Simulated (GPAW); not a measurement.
Consider HgO (P3_121).

```xyz
6
Lattice="3.6150 0.0000 0.0000 -1.8075 3.1307 0.0000 0.0000 0.0000 8.8354" Properties=species:S:1:pos:R:3 pbc="T T T"
Hg    2.7464    0.0000    7.3628
Hg   -1.3732    2.3785    1.4726
Hg    0.4343    0.7522    4.4177
O     1.6607    0.0000    2.9451
O    -0.8304    1.4382    5.8902
O     0.9771    1.6925    0.0000
```

Absorber: atom 4, with 2 Hg at 2.06 Å (bent, 107°, site symmetry 2). Method: GPAW, LDA, full core hole (charged cell), 18-atom cell with 6.3 Å between holes, 3×3×2 k points, dipole transitions, Gaussian full width 0.9 eV up to 4 eV, rising linearly to 3.5 eV at 25 eV, without spin-orbit coupling.

Q: Predict the near-edge structure at the O K edge.

Main maxima up to 24 eV above the zero (height): 2.1 eV (2.84), 4.5 eV (1.11), 5.9 eV (1.49), 9.4 eV (0.56), 11.8 eV (0.60) and 21.4 eV (1.42). A K edge sees empty p states on the absorber. The total-energy difference plus the lowest empty eigenvalue puts the zero at 533.31 eV. One term is added: -8.83 eV, since the hole is spin-paired here and a spin-polarised one costs that much less in the free atom (computed apart). The photon energy is then 524.48 eV. The functional and the charged cell's background leave an error in such absolute values: in the free atom LDA prices this hole 4.1 eV below PBE (computed apart), and PBE is itself good to a few eV.

The O K spectrum (energy from the lowest empty level; intensity scaled to a mean of 1 over the first 20 eV; polarised curves are means over the symmetry-equivalent atoms):

| E (eV) | isotropic | ε ⊥ c | ε ∥ c |
| --- | --- | --- | --- |
| -2.0 | 0.00 | 0.00 | 0.00 |
| -1.4 | 0.00 | 0.00 | 0.00 |
| -0.8 | 0.01 | 0.02 | 0.00 |
| -0.2 | 0.22 | 0.32 | 0.01 |
| 0.4 | 0.81 | 1.08 | 0.27 |
| 1.0 | 1.69 | 1.71 | 1.65 |
| 1.6 | 2.28 | 1.72 | 3.41 |
| 2.2 | 2.78 | 1.70 | 4.95 |
| 2.8 | 2.15 | 2.01 | 2.42 |
| 3.4 | 1.67 | 1.32 | 2.39 |
| 4.0 | 1.05 | 0.89 | 1.36 |
| 4.6 | 1.11 | 1.26 | 0.80 |
| 5.2 | 1.09 | 1.22 | 0.82 |
| 5.8 | 1.48 | 1.47 | 1.52 |
| 6.4 | 1.13 | 1.07 | 1.25 |
| 7.0 | 0.70 | 0.62 | 0.86 |
| 7.6 | 0.54 | 0.50 | 0.62 |
| 8.2 | 0.48 | 0.50 | 0.45 |
| 8.8 | 0.52 | 0.56 | 0.45 |
| 9.4 | 0.56 | 0.59 | 0.51 |
| 10.0 | 0.52 | 0.49 | 0.58 |
| 10.6 | 0.50 | 0.39 | 0.72 |
| 11.2 | 0.57 | 0.41 | 0.89 |
| 11.8 | 0.60 | 0.44 | 0.93 |
| 12.4 | 0.57 | 0.43 | 0.84 |
| 13.0 | 0.54 | 0.45 | 0.71 |
| 13.6 | 0.57 | 0.53 | 0.65 |
| 14.2 | 0.63 | 0.63 | 0.64 |
| 14.8 | 0.68 | 0.70 | 0.64 |
| 15.4 | 0.70 | 0.74 | 0.64 |
| 16.0 | 0.74 | 0.79 | 0.62 |
| 16.6 | 0.80 | 0.89 | 0.60 |
| 17.2 | 0.90 | 1.03 | 0.63 |
| 17.8 | 1.02 | 1.18 | 0.70 |
| 18.4 | 1.14 | 1.30 | 0.81 |
| 19.0 | 1.22 | 1.38 | 0.91 |
| 19.6 | 1.28 | 1.43 | 0.98 |
| 20.2 | 1.33 | 1.48 | 1.05 |
| 20.8 | 1.39 | 1.53 | 1.13 |
| 21.4 | 1.42 | 1.53 | 1.20 |
| 22.0 | 1.39 | 1.46 | 1.25 |
| 22.6 | 1.28 | 1.30 | 1.23 |
| 23.2 | 1.12 | 1.11 | 1.15 |
| 23.8 | 0.94 | 0.91 | 1.02 |
| 24.4 | 0.79 | 0.74 | 0.87 |
| 25.0 | 0.67 | 0.63 | 0.75 |
| 25.6 | 0.60 | 0.56 | 0.67 |
| 26.2 | 0.56 | 0.53 | 0.64 |
| 26.8 | 0.55 | 0.51 | 0.65 |
| 27.4 | 0.56 | 0.51 | 0.67 |
| 28.0 | 0.57 | 0.51 | 0.69 |
| 28.6 | 0.59 | 0.54 | 0.70 |
| 29.2 | 0.62 | 0.57 | 0.71 |
| 29.8 | 0.64 | 0.60 | 0.72 |
| 30.4 | 0.66 | 0.63 | 0.73 |
| 31.0 | 0.68 | 0.65 | 0.75 |
| 31.6 | 0.70 | 0.65 | 0.79 |

The holes are only 6.3 Å apart, so the shape is probably not converged with cell size; no larger cell was run here. The mesh is coarse (0.39 Å⁻¹ between points), so small maxima may be mesh ripples. Lifetime broadening is put in by hand, and intensities beyond about 20 eV depend on it and on the partial waves. The structure is a computed Materials Project entry and may be a hypothetical form.

Wall times of the underlying runs (GPAW, LDA, HgO, cutoff 500 eV), all on 2 MPI ranks of Arm Neoverse V2, shared host:

| run | atoms | k-mesh | spectrum's k-mesh | empty bands | core hole | wall time |
| --- | --- | --- | --- | --- | --- | --- |
| SCF | 6 | 8×8×3 | – | – | – | 94 s |
| core-level spectrum | 18 | 2×2×2 | 3×3×2 | 181 | FCH | 8.6 min |

[Banner, clock and machine lines of the logs are left out without a mark of their own.]

[Logs are printed without paths, hosts, clocks, repeated set-up lines and the standing remarks that a program may print on its own settings, such as how far it seeks lower states.]

[Hosts, paths, dates, database ids (printed as entryN), source tags and the programs' standing remarks are cut or masked in the printed files.]

[Lists of maxima count a maximum above −3 eV only where it reaches 4 % of the highest in the window and stands out from its surroundings by 2 % of it (1.5 % where it reaches 55 %); shoulders and weaker maxima are passed over, and of the rest the first, up to two pre-edge ones and the few strongest are named.]
